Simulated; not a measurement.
## Collinear magnetic orders of GdTiGe

Does GdTiGe prefer parallel or opposed moments?

Program: an electronic-structure code. Level of theory: PBEsol with U = 3.6 eV on Gd f; plane-wave spin-polarised DFT, collinear, default PAW files, self-consistent single point. Results are calculated unless marked as measured.

## (1) The structure

It takes space group I4/mmm (No. 139, tetragonal). The conventional cell has a = 4.065 Å, b = 4.065 Å, c = 15.454 Å, α = 90.00°, β = 90.00°, γ = 90.00°. Gd has 5 Ge at 2.97 to 3.06 Å nearest. Ti has 4 Ge at 2.82 Å and 4 Ti at 2.87 Å nearest. Ge has 4 Ti at 2.82 Å and 5 Gd at 2.97 to 3.06 Å nearest. Farther neighbours are not listed.

## (2) Start 1: ferro ++

The first start has every moment pointing the same way.

Contents of input.yaml:

```yaml
crystal:
  lattice:
    - [-2.0325, 2.0325, 7.727]
    - [2.0325, -2.0325, 7.727]
    - [2.0325, 2.0325, -7.727]
  atoms:
    - { symbol: Gd, position: [0.3251, 0.3251, 0.0], spin: 7.0 }
    - { symbol: Gd, position: [0.6749, 0.6749, 0.0], spin: 7.0 }
    - { symbol: Ti, position: [0.5, 0.0, 0.5] }
    - { symbol: Ti, position: [0.0, 0.5, 0.5] }
    - { symbol: Ge, position: [0.1268, 0.1268, 0.0] }
    - { symbol: Ge, position: [0.8732, 0.8732, 0.0] }
magnetization:
  spin_polarized: true
kpoints:
  mp_grid: { grid: [16, 16, 16] }
hamiltonian:
  xc: pbesol
  hubbard:
    sites: [{ species: Gd, l: f, u_eff: 3.6 }]
    projectors: ortho-atomic
scf:
  occupations: { method: fermi_dirac, width: 0.1 }
  lower_state_search: "off"
checkpoint:
  write: ground.run
  compress: false
  write_wavefunctions: false
  write_every: 100000
```

Started as:

```sh
dft run input.yaml --threads 4 --pin off --max-ram 8192MiB --backend cpu --events-out ev --progress --plain --runs-dir out
```

Numbers of over 12 decimals in the logs are rounded to 6 here.

Log:

```text
basis.fft_grid_basis auto: the FFT boxes are laid along the combinations [[1, 0, 1], [0, 1, 1], [0, 0, 1]] of the cell's own vectors, 4.065, 4.065 and 8.244 Å long. The dense box has 30×30×60 points. Along the cell's own vectors, as sized, it would have 60×60×60, 4.00 times as many. Of the 16 symmetry operations that the crystal satisfies within crystal.symmetry.tolerance (time reversal apart; of a slab, those that k [...]
Engine: dft, aarch64-unknown-linux-gnu
Pseudopotentials: kind: paw
Pseudopotential: Gd, paw, valence charge 18, recommended cutoff 420 eV (normal), Gd.paw
Pseudopotential: Ti, paw, valence charge 12, recommended cutoff 420 eV (normal), Ti.paw
Pseudopotential: Ge, paw, valence charge 14, recommended cutoff 420 eV (normal), Ge.paw
Functional definition: PBEsol
  exchange = pbesol_x
  correlation = pbesol_c
Crystal: 6 atoms, lattice volume = 127.683 Å³
Basis set: ecut = 420 eV, 2509 PW (Γ), FFT grids on a1+a3, a2+a3, a3
Bands: 62, of which v1, the nominal top of the filled ones, is band 44 counted from 1 (43 counted from 0)
Symmetry: 16 space group operations
Space group: I4/mmm (ITA 139), of the structure as read, at distance tolerance 5.0e-5 Å
Magnetic group: BNS 139.531 (UNI 1191), of the structure as read, at distance tolerance 5.0e-5 Å
k-points: 349 of 4096
Non-local potential: Gd, projectors of the file, l = 0: 3, l = 1: 2, l = 2: 2, l = 3: 3
Non-local potential: Ti, projectors of the file, l = 0: 3, l = 1: 2, l = 2: 3, l = 3: 1
Non-local potential: Ge, projectors of the file, l = 0: 2, l = 1: 2, l = 2: 3, l = 3: 1
PAW form: soft (Blöchl's): semilocal exchange-correlation on the pseudo side does not see the compensation charge
PAW frozen core: Gd, regenerated for the run's functional, and the local potential with it (the file was generated under x = pbe(κ = 0.804, μ = 0.219515), c = pbe(β = 0.066725))
PAW frozen core: Ti, regenerated for the run's functional, and the local potential with it (the file was generated under x = pbe(κ = 0.804, μ = 0.219515), c = pbe(β = 0.066725))
PAW frozen core: Ge, regenerated for the run's functional, and the local potential with it (the file was generated under x = pbe(κ = 0.804, μ = 0.219515), c = pbe(β = 0.066725))
PAW one-centre angular grid: Gd, 590 points (default); XC on 64 Gauss nodes
PAW one-centre angular grid: Ti, 590 points (default); XC on 64 Gauss nodes
PAW one-centre angular grid: Ge, 590 points (default); XC on 64 Gauss nodes
Initial density: superposition of atomic densities (chi_scale 0.1, normalization cell, long waves kept (reshape's long-wave potential 0.12 eV rms))
Starting moments: Σ|m| = 14 μB on 2 of 6 sites
Initial wavefunctions: pseudopotential atomic-orbital guess
Functional: x = pbesol(κ = 0.804, μ = 0.123457), c = pbesol(β = 0.046)
SCF iter   1: F=—  HF=-31910.479015 eV  |F-HF|=—  |Δ(HF+E_count)|=         —  Δρ=2.08e-1 (↑1.80e-1 ↓2.08e-1)  dr2=1.13e1  dr2_m=4.30e1  M=16.035 μB ∫|m|=16.266 μB  β_m=1.00  ethr=3.10e-3  ⟨swp⟩=6.0  Hψ=166547  notcnv=0  defer=1
preconditioner: auto → Kerker (q_TF=auto, 2.564 Å⁻¹)  [metal: Δε(μ)=0.001 eV  Ē_g=13.669 eV  σ=0.100 eV  W_gap=0.00  n_scr=42 (ndim 8)  ℏωp=27.1 eV  f_vac=0.000  D(μ)=7.03/eV (n_scr^D=54)]
spin=Collinear: Kerker preconditioning applied to the charge; magnetization (m = ρ↑ − ρ↓) channel mixes plain (no charge-response kernel on spin).
SCF iter   2: F=—  HF=-31901.729212 eV  |F-HF|=—  |Δ(HF+E_count)|=    8.75e0  Δρ=2.82e-2 (↑1.49e-2 ↓2.82e-2)  dr2=1.70e0  dr2_m=2.31e-1  M=15.846 μB ∫|m|=16.072 μB  β_m=0.30  ethr=3.10e-3  ⟨swp⟩=3.0  Hψ=95267  notcnv=0  defer=170
SCF iter   3: F=—  HF=-31908.792911 eV  |F-HF|=—  |Δ(HF+E_count)|=    7.06e0  Δρ=1.61e-2 (↑1.09e-2 ↓1.61e-2)  dr2=4.81e-1  dr2_m=1.15e-1  M=15.855 μB ∫|m|=16.060 μB  β_m=0.30  ethr=1.93e-3  ⟨swp⟩=2.5  Hψ=78493  notcnv=0  defer=165
SCF iter   4: F=—  HF=-31911.971497 eV  |F-HF|=—  |Δ(HF+E_count)|=    3.18e0  Δρ=9.39e-3 (↑7.71e-3 ↓9.39e-3)  dr2=3.89e-2  dr2_m=7.85e-2  M=15.901 μB ∫|m|=16.094 μB  β_m=0.30  ethr=5.47e-4  ⟨swp⟩=2.8  Hψ=90579  notcnv=0  defer=164
SCF iter   5: F=—  HF=-31913.397709 eV  |F-HF|=—  |Δ(HF+E_count)|=    1.43e0  Δρ=6.49e-3 (↑6.49e-3 ↓6.03e-3)  dr2=1.80e-2  dr2_m=4.35e-2  M=15.944 μB ∫|m|=16.132 μB  β_m=0.30  ethr=4.42e-5  ⟨swp⟩=2.2  Hψ=85385  notcnv=0  defer=66
Mixer restart at iter 5: flushing history
spin-set hold released at iteration 5 (site moments contracting): the magnetisation degrees of freedom join the quasi-Newton model from the next iteration; the mixer history was flushed
SCF iter   6: F=—  HF=-31914.079996 eV  |F-HF|=—  |Δ(HF+E_count)|=   6.82e-1  Δρ=4.84e-3 (↑4.84e-3 ↓4.15e-3)  dr2=1.22e-2  dr2_m=2.22e-2  M=15.992 μB ∫|m|=16.175 μB  β_m=0.65  ethr=2.05e-5  ⟨swp⟩=2.0  Hψ=79137  notcnv=0  defer=66
SCF iter   7: F=—  HF=-31914.757409 eV  |F-HF|=—  |Δ(HF+E_count)|=   6.77e-1  Δρ=2.48e-3 (↑2.11e-3 ↓2.48e-3)  dr2=2.38e-3  dr2_m=5.81e-3  M=16.217 μB ∫|m|=16.391 μB  β_m=0.78  ethr=1.38e-5  ⟨swp⟩=2.6  Hψ=87961  notcnv=0  defer=65
SCF iter   8: F=—  HF=-31914.761738 eV  |F-HF|=—  |Δ(HF+E_count)|=   4.33e-3  Δρ=2.28e-3 (↑2.28e-3 ↓1.78e-3)  dr2=9.78e-4  dr2_m=4.72e-3  M=16.339 μB ∫|m|=16.514 μB  β_m=0.89  ethr=2.71e-6  ⟨swp⟩=2.0  Hψ=84394  notcnv=0  defer=67
SCF iter   9: F=—  HF=-31914.767278 eV  |F-HF|=—  |Δ(HF+E_count)|=   5.54e-3  Δρ=2.27e-3 (↑1.42e-3 ↓2.27e-3)  dr2=3.48e-3  dr2_m=3.88e-3  M=16.489 μB ∫|m|=16.667 μB  β_m=0.94  ethr=1.11e-6  ⟨swp⟩=2.0  Hψ=83177  notcnv=0  defer=67
SCF iter  10: F=—  HF=-31914.775831 eV  |F-HF|=—  |Δ(HF+E_count)|=   8.55e-3  Δρ=1.98e-3 (↑1.98e-3 ↓1.44e-3)  dr2=2.02e-3  dr2_m=3.11e-3  M=16.691 μB ∫|m|=16.874 μB  β_m=0.95  ethr=1.11e-6  ⟨swp⟩=2.3  Hψ=83048  notcnv=0  defer=67
SCF iter  11: F=—  HF=-31914.784905 eV  |F-HF|=—  |Δ(HF+E_count)|=   9.07e-3  Δρ=1.32e-3 (↑1.32e-3 ↓6.75e-4)  dr2=1.29e-2  dr2_m=3.36e-4  M=17.258 μB ∫|m|=17.470 μB  β_m=0.78  ethr=1.11e-6  ⟨swp⟩=3.1  Hψ=101737  notcnv=0  defer=82
SCF iter  12: F=—  HF=-31914.784241 eV  |F-HF|=—  |Δ(HF+E_count)|=   6.64e-4  Δρ=9.23e-4 (↑9.23e-4 ↓3.07e-4)  dr2=4.70e-3  dr2_m=2.14e-4  M=17.248 μB ∫|m|=17.459 μB  β_m=0.67  ethr=1.11e-6  ⟨swp⟩=1.9  Hψ=66954  notcnv=0  defer=87
SCF iter  13: F=—  HF=-31914.784219 eV  |F-HF|=—  |Δ(HF+E_count)|=   2.24e-5  Δρ=1.88e-4 (↑7.49e-5 ↓1.88e-4)  dr2=2.56e-4  dr2_m=5.47e-6  M=17.160 μB ∫|m|=17.366 μB  β_m=0.55  ethr=1.11e-6  ⟨swp⟩=2.0  Hψ=72285  notcnv=0  defer=87
SCF iter  14: F=—  HF=-31914.784207 eV  |F-HF|=—  |Δ(HF+E_count)|=   1.20e-5  Δρ=3.98e-5 (↑3.98e-5 ↓2.61e-5)  dr2=5.49e-6  dr2_m=8.05e-7  M=17.177 μB ∫|m|=17.384 μB  β_m=0.68  ethr=2.91e-7  ⟨swp⟩=2.0  Hψ=49331  notcnv=0  defer=87
SCF iter  15: F=—  HF=-31914.784209 eV  |F-HF|=—  |Δ(HF+E_count)|=   2.44e-6  Δρ=1.30e-5 (↑1.30e-5 ↓1.20e-5)  dr2=5.48e-7  dr2_m=1.14e-7  M=17.173 μB ∫|m|=17.379 μB  β_m=0.84  ethr=6.24e-9  ⟨swp⟩=2.6  Hψ=70813  notcnv=0  defer=88
SCF iter  16: F=—  HF=-31914.784209 eV  |F-HF|=—  |Δ(HF+E_count)|=   4.79e-8  Δρ=1.36e-5 (↑1.00e-5 ↓1.36e-5)  dr2=9.86e-8  dr2_m=1.53e-7  M=17.169 μB ∫|m|=17.375 μB  β_m=0.92  ethr=1.14e-10  ⟨swp⟩=2.0  Hψ=138057  notcnv=0
iter 17 met the thresholds in force, and the SCF goes on: an eigenvalue changes by 0.69 meV, over its tolerance of 0.50 meV (output.eigenvalues, Limitations)
SCF iter  17: F=-31914.784210 eV  HF=-31914.784209 eV  |F-HF|=4.28e-8  |Δ(HF+E_count)|=   1.33e-7  Δρ=9.96e-6 (↑9.96e-6 ↓8.78e-6)  dr2=3.23e-8  dr2_m=9.99e-8  M=17.173 μB ∫|m|=17.379 μB  β_m=0.85  ethr=1.12e-10  ⟨swp⟩=3.2  Hψ=108342  notcnv=0
SCF iter  18: F=-31914.784210 eV  HF=-31914.784210 eV  |F-HF|=4.65e-9  |Δ(HF+E_count)|=   2.18e-7  Δρ=3.26e-6 (↑3.26e-6 ↓2.86e-6)  dr2=3.26e-9  dr2_m=1.07e-8  M=17.171 μB ∫|m|=17.378 μB  ethr=3.67e-11  ⟨swp⟩=1.0  Hψ=121845  notcnv=0
SCF 1 converged in 18 iterations: F = -31914.784210 eV  dr2 = 3.26e-9
  greatest PAW one-centre occupation: 0.999 electrons in one spin orbital (limit 2), on the Ti atom at site 3 (counted from 0), in its partial waves of l = 0
SCF converged after 18 iterations
an eigenvalue changed by more than its tolerance at an iteration that met the thresholds in force, so the SCF went on 1 time: the last check found none over its tolerance
Magnetization: 17.1715 μB (52.5857 up, 35.4143 down)
Absolute magnetization: 17.3735 μB (∫|ρ↑−ρ↓|, with the PAW one-centre terms)
Spin contamination: 0.0488 ħ² per cell (⟨S²⟩ above its minimum at these occupations)
Per-site moments (μB) at R_I (Å): [(7.239398631785, 1.224692), (7.239399, 1.224692), (0.687927, 1.164607), (0.687927, 1.164607), (-0.044555, 1.164607), (-0.044555, 1.164607)]
Free energy (F): -31914.784210 eV
Harris-Foulkes:  -31914.784210 eV  (|F-HF|=4.65e-9)
Internal energy: -31914.618667 eV  (E = F + TS)
E sigma→0 (E₀):  -31914.701438 eV
Entropy (-TS):   -0.165543 eV (-27.590 meV/atom)
Fermi energy:    12.990747 eV
--- Per-component energies (eV) ---
  E_band       = -531.426435
  E_kinetic    = 1582.670761
  E_local      = -9885.516575  (includes V_loc(G=0)·N_el)
  E_nonlocal   = 1434.172746
  E_hartree    = 4210.366496
  E_xc         = -811.623597
  E_vxc        = -883.743155  (∫ρ·V_xc dr)
  E_hubbard    = 0.137835  (on-site DFT+U / exact-exchange correction)
  E_vhub       = -25.007013  (the Hubbard potential's part of the band-sum identity)
  E_paw        = -18693.143258  (= ΣΔE_a)
  E_vpaw       = -1174.737317  (= ΣTr[D̂ρ^β])
  E_aug_tail   = 0.000784  (compensation charges beyond the density's cutoff)
  E_ewald      = -9755.120841
  E_core_change = 3.436983  (= ΣΔE_core)
  E_smearing   = -0.165543  (= −TS)
  E_closure    = 0.000000  (closes the sum)
  Σ components = -31914.784210   (vs F -31914.784210, Δ=0.00e0)
Occupation matrices written to <dir>
```

Elapsed: 3.8 min, on 4 threads of Arm Neoverse V1, shared host; peak memory 4.2 GiB.

The column dr2 measures how far the density is from self-consistency, as an energy; F and HF (Harris–Foulkes) agree once it is small.

Site moment by atom:

```csv
atom,site moment (μB)
Gd1,7.24
Gd2,7.24
Ti3,0.69
Ti4,0.69
Ge5,-0.04
Ge6,-0.04
```

The run ends ferromagnetic, with moments up to 7.24 μB.

## (3) Order 2, typed as antiferro +−

Now an order with opposed moments, at the same cutoff and smearing.

input.yaml: that of step 2 with these lines changed.

```diff
@@ -7,3 +7,3 @@
     - { symbol: Gd, position: [0.3251, 0.3251, 0.0], spin: 7.0 }
-    - { symbol: Gd, position: [0.6749, 0.6749, 0.0], spin: 7.0 }
+    - { symbol: Gd, position: [0.6749, 0.6749, 0.0], spin: -7.0 }
     - { symbol: Ti, position: [0.5, 0.0, 0.5] }
@@ -29 +29,6 @@
   write_every: 100000
+output:
+  write_density: true
+  write_potential: true
+  elf: true
+  volumetric_format: npy
```

Log:

```text
basis.fft_grid_basis auto: the FFT boxes are laid along the combinations [[1, -1, 0], [0, 1, 0], [1, 0, 1]] of the cell's own vectors, 5.749, 8.244 and 4.065 Å long. The dense box has 40×60×30 points. Along the cell's own vectors, as sized, it would have 60×60×60, 3.00 times as many. Of the 8 symmetry operations that the crystal satisfies within crystal.symmetry.tolerance (time reversal apart; of a slab, those that k [...]
Engine: dft, aarch64-unknown-linux-gnu
Pseudopotentials: kind: paw
Pseudopotential: Gd, paw, valence charge 18, recommended cutoff 420 eV (normal), Gd.paw
Pseudopotential: Ti, paw, valence charge 12, recommended cutoff 420 eV (normal), Ti.paw
Pseudopotential: Ge, paw, valence charge 14, recommended cutoff 420 eV (normal), Ge.paw
Functional definition: PBEsol
  exchange = pbesol_x
  correlation = pbesol_c
Crystal: 6 atoms, lattice volume = 127.683 Å³
Basis set: ecut = 420 eV, 2509 PW (Γ), FFT grids on a1−a2, a2, a1+a3
Bands: 62, of which v1, the nominal top of the filled ones, is band 44 counted from 1 (43 counted from 0)
Symmetry: 8 space group operations
Space group: I4mm (ITA 107), of the structure as read, at distance tolerance 5.0e-5 Å
Magnetic group: BNS 139.533 (UNI 1193), of the structure as read, at distance tolerance 5.0e-5 Å
k-points: 349 of 4096 (time reversal used)
Non-local potential: Gd, projectors of the file, l = 0: 3, l = 1: 2, l = 2: 2, l = 3: 3
Non-local potential: Ti, projectors of the file, l = 0: 3, l = 1: 2, l = 2: 3, l = 3: 1
Non-local potential: Ge, projectors of the file, l = 0: 2, l = 1: 2, l = 2: 3, l = 3: 1
PAW form: soft (Blöchl's): semilocal exchange-correlation on the pseudo side does not see the compensation charge
PAW frozen core: Gd, regenerated for the run's functional, and the local potential with it (the file was generated under x = pbe(κ = 0.804, μ = 0.219515), c = pbe(β = 0.066725))
PAW frozen core: Ti, regenerated for the run's functional, and the local potential with it (the file was generated under x = pbe(κ = 0.804, μ = 0.219515), c = pbe(β = 0.066725))
PAW frozen core: Ge, regenerated for the run's functional, and the local potential with it (the file was generated under x = pbe(κ = 0.804, μ = 0.219515), c = pbe(β = 0.066725))
PAW one-centre angular grid: Gd, 590 points (default); XC on 64 Gauss nodes
PAW one-centre angular grid: Ti, 590 points (default); XC on 64 Gauss nodes
PAW one-centre angular grid: Ge, 590 points (default); XC on 64 Gauss nodes
Initial density: superposition of atomic densities (chi_scale 0.1, normalization cell, long waves kept (reshape's long-wave potential 0.12 eV rms))
Starting moments: Σ|m| = 14 μB on 2 of 6 sites
[...]
SCF iter  10: F=—  HF=-31914.575059 eV  |F-HF|=—  |Δ(HF+E_count)|=   6.78e-5  Δρ=1.76e-4 (↑1.76e-4 ↓1.76e-4)  dr2=2.38e-5  dr2_m=3.19e-5  M=0.000 μB ∫|m|=14.580 μB  β_m=0.63  ethr=1.54e-6  ⟨swp⟩=2.2  Hψ=50087  notcnv=0  defer=20
SCF iter  11: F=—  HF=-31914.575100 eV  |F-HF|=—  |Δ(HF+E_count)|=   4.09e-5  Δρ=8.71e-5 (↑8.71e-5 ↓8.71e-5)  dr2=2.28e-5  dr2_m=6.52e-6  M=0.000 μB ∫|m|=14.576 μB  β_m=0.75  ethr=2.71e-8  ⟨swp⟩=2.0  Hψ=73515  notcnv=0  defer=20
SCF iter  12: F=—  HF=-31914.575106 eV  |F-HF|=—  |Δ(HF+E_count)|=   6.43e-6  Δρ=1.78e-5 (↑1.78e-5 ↓1.78e-5)  dr2=1.24e-6  dr2_m=1.97e-7  M=0.000 μB ∫|m|=14.573 μB  β_m=0.87  ethr=2.59e-8  ⟨swp⟩=2.0  Hψ=58497  notcnv=0  defer=20
SCF iter  13: F=—  HF=-31914.575107 eV  |F-HF|=—  |Δ(HF+E_count)|=   7.39e-7  Δρ=6.82e-6 (↑6.82e-6 ↓6.82e-6)  dr2=3.21e-7  dr2_m=1.48e-8  M=0.000 μB ∫|m|=14.572 μB  β_m=0.79  ethr=1.41e-9  ⟨swp⟩=2.0  Hψ=74024  notcnv=0  defer=20
SCF iter  14: F=-31914.575107 eV  HF=-31914.575107 eV  |F-HF|=4.66e-8  |Δ(HF+E_count)|=   6.81e-8  Δρ=2.85e-6 (↑2.85e-6 ↓2.85e-6)  dr2=4.56e-8  dr2_m=1.41e-9  M=0.000 μB ∫|m|=14.572 μB  ethr=1.14e-10  ⟨swp⟩=5.5  Hψ=153385  notcnv=0
SCF 1 converged in 14 iterations: F = -31914.575107 eV  dr2 = 4.56e-8
[...]
SCF converged after 14 iterations
Magnetization: 0.0000 μB (44.0000 up, 44.0000 down)
Absolute magnetization: 14.5772 μB (∫|ρ↑−ρ↓|, with the PAW one-centre terms)
Spin contamination: 7.0561 ħ² per cell (⟨S²⟩ above its minimum at these occupations)
Per-site moments (μB) at R_I (Å): [(7.071393, 1.224692), (-7.071392, 1.224692), (-1.6224283050657785e-7, 1.164607), (-1.622428303813529e-7, 1.164607), (0.020504, 1.164607), (-0.020504, 1.164607)]
Free energy (F): -31914.575107 eV
Harris-Foulkes:  -31914.575107 eV  (|F-HF|=4.66e-8)
Internal energy: -31914.257498 eV  (E = F + TS)
E sigma→0 (E₀):  -31914.416303 eV
Entropy (-TS):   -0.317608 eV (-52.935 meV/atom)
Fermi energy:    12.951098 eV
--- Per-component energies (eV) ---
  E_band       = -531.850594
  E_kinetic    = 1581.330520
  E_local      = -9883.857366  (includes V_loc(G=0)·N_el)
  E_nonlocal   = 1434.494386
  E_hartree    = 4209.126624
  E_xc         = -810.817980
  E_vxc        = -882.685274  (∫ρ·V_xc dr)
  E_hubbard    = 0.152536  (on-site DFT+U / exact-exchange correction)
  E_vhub       = -24.990690  (the Hubbard potential's part of the band-sum identity)
  E_paw        = -18693.003144  (= ΣΔE_a)
  E_vpaw       = -1174.399190  (= ΣTr[D̂ρ^β])
  E_aug_tail   = 0.000784  (compensation charges beyond the density's cutoff)
  E_ewald      = -9755.120841
  E_core_change = 3.436983  (= ΣΔE_core)
  E_smearing   = -0.317608  (= −TS)
  E_closure    = 0.000000  (closes the sum)
  Σ components = -31914.575107   (vs F -31914.575107, Δ=0.00e0)
--- Band table (eV; the first three rows and the last of 698) ---
  k-point 0 ↑: bands = [... 40 lower, 12.2011, 12.2377, 12.8349, 12.8349, 12.8941, 12.9573, 14.3080, 14.3080, ... 14 higher]
  k-point 1 ↑: bands = [... 40 lower, 12.1441, 12.1875, 12.4282, 12.6287, 12.9806, 13.4790, 14.0280, 14.3708, ... 14 higher]
  k-point 2 ↑: bands = [... 40 lower, 11.6495, 11.9739, 12.5185, 12.5497, 12.9540, 13.5142, 13.9725, 14.5264, ... 14 higher]
  k-point 348 ↓: bands = [... 40 lower, 11.8813, 12.2062, 12.9555, 13.1875, 13.1875, 13.8428, 14.7189, 14.7189, ... 14 higher]
Occupation matrices written to <dir>
```

Elapsed: 6.4 min, on 4 threads; peak memory 4.5 GiB.

The run was cut off at the time limit after its SCF loop had closed; no result of it is taken.

## (4) Start 3: antiferro q=(0,0,1/2) +−+−

Wavevectors q are in fractions of the reciprocal vectors of the first cell as typed.

This order needs a doubled cell of 12 atoms.

input.yaml, the sections that differ from step 3:

```yaml
crystal:
  lattice:
    - [-2.0325, 2.0325, 7.727]
    - [2.0325, -2.0325, 7.727]
    - [4.065, 4.065, -15.454]
  atoms:
    - { symbol: Gd, position: [0.3251, 0.3251, 0.0], spin: 7.0 }
    - { symbol: Gd, position: [0.3251, 0.3251, 0.5], spin: -7.0 }
    - { symbol: Gd, position: [0.6749, 0.6749, 0.0], spin: 7.0 }
    - { symbol: Gd, position: [0.6749, 0.6749, 0.5], spin: -7.0 }
    - { symbol: Ti, position: [0.5, 0.0, 0.25] }
    - { symbol: Ti, position: [0.5, 0.0, 0.75] }
    - { symbol: Ti, position: [0.0, 0.5, 0.25] }
    - { symbol: Ti, position: [0.0, 0.5, 0.75] }
    - { symbol: Ge, position: [0.1268, 0.1268, 0.0] }
    - { symbol: Ge, position: [0.1268, 0.1268, 0.5] }
    - { symbol: Ge, position: [0.8732, 0.8732, 0.0] }
    - { symbol: Ge, position: [0.8732, 0.8732, 0.5] }
kpoints:
  mp_grid: { grid: [16, 16, 8] }
# magnetization, hamiltonian, scf, checkpoint: as in step 3
# output: removed
```

Log:

```text
basis.fft_grid_basis auto: the FFT boxes are laid along the combinations [[1, 1, 1], [0, 1, 0], [-1, 1, 0]] of the cell's own vectors, 5.749, 8.244 and 5.749 Å long. The dense box has 40×60×40 points. Along the cell's own vectors, as sized, it would have 60×60×120, 4.50 times as many. Of the 8 symmetry operations that the crystal satisfies within crystal.symmetry.tolerance (time reversal apart; of a slab, those that  [...]
Engine: dft, aarch64-unknown-linux-gnu
Pseudopotentials: kind: paw
[...]
with nothing else changed it takes a maximum of at least 10.23 GiB, with nothing to spare, and 11.26 GiB leaves up to a tenth: --max-ram 11.26GiB where that set the maximum, else more of the term that did, and with no share typed, where 11.26 GiB is over 0.88 of the host's memory or its container's limit, a share of 0.88 or more that holds the maximum too (--max-ram-frac F), where one does; The budget is ten eleventh [...]
```

Run time: 25 s. Hardware: 4 threads; peak memory 4 GiB.

The run ended with an error.

The program's message: “Error: memory limit exceeded: the `cold-start seed` phase needs 10.23 GiB against the run's memory maximum of 8.00 GiB; largest carriers: wavefunctions 6.09 GiB, hubbard atomic tables 3.57 GiB, unmode …”

The program's reason: memory limit exceeded: the `cold-start seed` phase needs 10.23 GiB against the run's memory maximum of 8.00 GiB.

(Part 1 of 2 ends here.)

[Logs and program files are shortened in this print: banners, set-up blocks, solver, clock and traceback lines can be left out without a mark of their own.]

[Logs are printed without paths, hosts, clocks, repeated set-up lines and the standing remarks that a program may print on its own settings, such as how far it seeks lower states.]

[Hosts, paths, dates, database ids (printed as entryN), source tags and the programs' standing remarks are cut or masked in the printed files.]

[Where a cell is said to come from a database of computed structures, the database is the Materials Project.]
